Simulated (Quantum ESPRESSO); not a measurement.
# Collinear magnetic orders of CrSe2 with Quantum ESPRESSO, part 3 of 3

Wanted: the moments of CrSe2 and the energy of each order that was tried.

Quantum ESPRESSO 7.5; PBEsol with U = 3.5 eV on Cr d (ortho-atomic projectors); plane waves with GBRV 1.5 PBEsol potentials, no spin-orbit coupling.

So far. Step 5 (The states side by side): An order is kept where moments of 0.15 μB or more survive with the typed signs; meshes match where a doubled cell samples the same k points as the first cell.

### Step 7. The lowest state again, with its states saved

pw.in reads:

```
&CONTROL
  calculation = 'scf'
  prefix = 'pwscf'
  outdir = './tmp'
  pseudo_dir = './pseudo'
  disk_io = 'low'
/
&SYSTEM
  ibrav = 0
  celldm(1) = 8
  nat = 3
  ntyp = 2
  ecutwfc = 40
  ecutrho = 280
  nbnd = 26
  occupations = 'smearing'
  smearing = 'fd'
  degauss = 0.00367493
  nspin = 2
  starting_magnetization(1) = 0.2143
  starting_magnetization(2) = 0
/
&ELECTRONS
  conv_thr = 6d-09
  electron_maxstep = 150
  mixing_beta = 0.3
/
ATOMIC_SPECIES
Cr     51.9961 cr_pbesol_v1.5.uspp.F.UPF
Se     78.9710 se_pbesol_v1.uspp.F.UPF
CELL_PARAMETERS alat
   0.8333847648077    0.0000000000000    0.0000000000000
  -0.4166923824039    0.7217323774408    0.0000000000000
   0.0000000000000    0.0000000000000    1.3636799600999
ATOMIC_POSITIONS crystal
Cr      0.0000000000    0.0000000000    0.0000000000
Se      0.6666666700    0.3333333300    0.7528510100
Se      0.3333333300    0.6666666700    0.2471489900
K_POINTS automatic
6 6 6 0 0 0
HUBBARD {ortho-atomic}
U Cr-3d 3.5000
```

Command:

```
$ OMP_NUM_THREADS=1 mpirun -n 4 pw.x -nk 4 -in pw.in > pw.out
```

What it wrote:

```text
     [... lines left out ...]
Program PWSCF v.7.5 starts
     [... lines left out ...]
     number of atoms/cell      =            3
     [... lines left out ...]
     number of electrons       =        26.00
     number of Kohn-Sham states=           26
     kinetic-energy cutoff     =      40.0000  Ry
     charge density cutoff     =     280.0000  Ry
     scf convergence threshold =      6.0E-09
     [... lines left out ...]
     12 Sym. Ops., with inversion, found
     [... lines left out ...]
     number of k points=    34  Fermi-Dirac smearing, width (Ry)=  0.0037
     [... lines left out ...]
     iteration # 13     ecut=    40.00 Ry     beta= 0.30
     [... lines left out ...]
     Magnetic moment per site  (integrated on atomic sphere of radius R)
     atom   1 (R=0.242)  charge= 12.1105  magn=  2.9999
     atom   2 (R=0.242)  charge=  3.6730  magn= -0.2281
     atom   3 (R=0.242)  charge=  3.6730  magn= -0.2281
     [... lines left out ...]
     Tr[ns(  1)] (up, down, total) =   3.93826  0.57559  4.51385
     [... lines left out ...]
     the Fermi energy is     7.3658 ev
!    total energy              =    -261.92403529 Ry
     estimated scf accuracy    <          1.1E-09 Ry
     smearing contrib. (-TS)   =      -0.00096178 Ry
     [... lines left out ...]
     total magnetization       =     2.66 Bohr mag/cell
     absolute magnetization    =     3.98 Bohr mag/cell
     convergence has been achieved in  13 iterations
```

The job ended after 22 s (4 MPI ranks of Arm Neoverse V1, shared host; peak memory 0.42 GiB; 87 s of CPU time).

This step gave:

| Quantity | Value |
| --- | --- |
| smearing term TS | 0.01309 eV |
| magnetization | 2.665 μB |
| absolute magnetization | 3.976 μB |
| final state | ferromagnetic |
| largest moment | 3.000 μB |

### Step 8. Löwdin moments

projwfc.x projects the saved states on orthogonalised atomic orbitals of the pseudopotential files.

What it wrote:

```text
[banner, memory and clock lines left out]
Program PROJWFC v.7.5 starts

     [... lines left out ...]
     IMPORTANT: XC functional enforced from input :
     Exchange-correlation= PBESOL
                           (   1   4  10   8   0   0   0)
     Any further DFT definition will be discarded
     Please, verify this is what you really want

     G-vector sticks info

     Check: negative core charge=   -0.000002

     negative rho (up, down):  0.000E+00 3.195E-03

     Gaussian broadening (read from input): ngauss,degauss=   0    0.010000

     Calling projwave ....

  Problem Sizes
  natomwfc =           18
  nbnd     =           26
  nkstot   =           68
  npwx     =         1822
  nkb      =           54

     Atomic states used for projection
     (read from pseudopotential files):

     state #   1: atom   1 (Cr ), wfc  1 (l=0 m= 1)
     state #   2: atom   1 (Cr ), wfc  2 (l=1 m= 1)
     state #   3: atom   1 (Cr ), wfc  2 (l=1 m= 2)
     state #   4: atom   1 (Cr ), wfc  2 (l=1 m= 3)
     state #   5: atom   1 (Cr ), wfc  3 (l=0 m= 1)
     state #   6: atom   1 (Cr ), wfc  4 (l=2 m= 1)
     state #   7: atom   1 (Cr ), wfc  4 (l=2 m= 2)
     state #   8: atom   1 (Cr ), wfc  4 (l=2 m= 3)
     state #   9: atom   1 (Cr ), wfc  4 (l=2 m= 4)
     state #  10: atom   1 (Cr ), wfc  4 (l=2 m= 5)
     state #  11: atom   2 (Se ), wfc  1 (l=0 m= 1)
     state #  12: atom   2 (Se ), wfc  2 (l=1 m= 1)
     state #  13: atom   2 (Se ), wfc  2 (l=1 m= 2)
     state #  14: atom   2 (Se ), wfc  2 (l=1 m= 3)
     state #  15: atom   3 (Se ), wfc  1 (l=0 m= 1)
     state #  16: atom   3 (Se ), wfc  2 (l=1 m= 1)
     state #  17: atom   3 (Se ), wfc  2 (l=1 m= 2)
     state #  18: atom   3 (Se ), wfc  2 (l=1 m= 3)

 [... projections of the bands left out ...]

Lowdin Charges:

     Atom #   1: total charge =  13.0680, s =  2.5578, p =  5.9964, d =  4.5138,
                 spin up      =   8.2433, s =  1.3068,
                 spin up      =   8.2433, p =  2.9983, pz=  0.9996, px=  0.9994, py=  0.9994,
                 spin up      =   8.2433, d =  3.9383, dz2=  0.9473, dxz=  0.6686, dyz=  0.6686, dx2-y2=  0.8269, dxy=  0.8269,
                 spin down    =   4.8247, s =  1.2509,
                 spin down    =   4.8247, p =  2.9981, pz=  0.9995, px=  0.9993, py=  0.9993,
                 spin down    =   4.8247, d =  0.5756, dz2=  0.0455, dxz=  0.1598, dyz=  0.1598, dx2-y2=  0.1052, dxy=  0.1052,
                 polarization =   3.4187, s =  0.0559, p =  0.0001, d =  3.3627,
     Atom #   2: total charge =   6.3672, s =  1.9040, p =  4.4632, d =  0.0000,
                 spin up      =   2.9836, s =  0.9523,
                 spin up      =   2.9836, p =  2.0313, pz=  0.6954, px=  0.6680, py=  0.6680,
                 spin up      =   2.9836, d =  0.0000, dz2=  0.0000, dxz=  0.0000, dyz=  0.0000, dx2-y2=  0.0000, dxy=  0.0000,
                 spin down    =   3.3836, s =  0.9517,
                 spin down    =   3.3836, p =  2.4319, pz=  0.8233, px=  0.8043, py=  0.8043,
                 spin down    =   3.3836, d =  0.0000, dz2=  0.0000, dxz=  0.0000, dyz=  0.0000, dx2-y2=  0.0000, dxy=  0.0000,
                 polarization =  -0.4001, s =  0.0006, p = -0.4006, d =  0.0000,
     Atom #   3: total charge =   6.3672, s =  1.9040, p =  4.4632, d =  0.0000,
                 spin up      =   2.9836, s =  0.9523,
                 spin up      =   2.9836, p =  2.0313, pz=  0.6954, px=  0.6680, py=  0.6680,
                 spin up      =   2.9836, d =  0.0000, dz2=  0.0000, dxz=  0.0000, dyz=  0.0000, dx2-y2=  0.0000, dxy=  0.0000,
                 spin down    =   3.3836, s =  0.9517,
                 spin down    =   3.3836, p =  2.4319, pz=  0.8233, px=  0.8043, py=  0.8043,
                 spin down    =   3.3836, d =  0.0000, dz2=  0.0000, dxz=  0.0000, dyz=  0.0000, dx2-y2=  0.0000, dxy=  0.0000,
                 polarization =  -0.4001, s =  0.0006, p = -0.4006, d =  0.0000,
     Spilling Parameter:   0.0076
```

Elapsed: 1.4 s, on 4 MPI ranks; peak memory 0.07 GiB; 5.4 s of CPU time.

```tsv
atom	moment in the sphere (μB)	Löwdin moment (μB)	Löwdin charge (e)
Cr1	3.000	3.419	13.068
Se2	-0.228	-0.400	6.367
Se3	-0.228	-0.400	6.367
```

### Step 9. Occupations of the corrected shells in the lowest state

Occupations of the Hubbard shells:

```tsv
block	type	shell	spin	electrons	occupation numbers
1	Cr	3d	up	3.938	0.543 0.543 0.947 0.953 0.953
1	Cr	3d	down	0.5756	0.045 0.045 0.046 0.220 0.220
```

### Step 10. Summary of results

```yaml
lowest_state_found: ferromagnetic (from ferro +)
largest_site_moment: 3.00 μB
next_state_with_moments: antiferromagnetic, 1.54 meV a seeded atom higher
j_of_the_weightiest_shell: 8.44 meV
```

The two lowest states lie so close that the mesh, the smearing, the functional or spin–orbit coupling could swap them. The largest moment changes by 3.5 % between the kept orders, as for well localised moments. The largest moment reads 3.00 μB in the sphere and 3.42 μB by Löwdin projection; a site moment hangs on how space is shared out. Only these 3 starts were compared; other wavevectors, canted and longer-period orders were not.

[Logs and program files are shortened in this print: banners, set-up blocks, solver, clock and traceback lines can be left out without a mark of their own.]

[Logs are printed without paths, hosts, clocks, repeated set-up lines and the standing remarks that a program may print on its own settings, such as how far it seeks lower states.]

[Hosts, paths, dates, database ids (printed as entryN), source tags and the programs' standing remarks are cut or masked in the printed files.]

[Where a cell is said to come from a database of computed structures, the database is the Materials Project.]
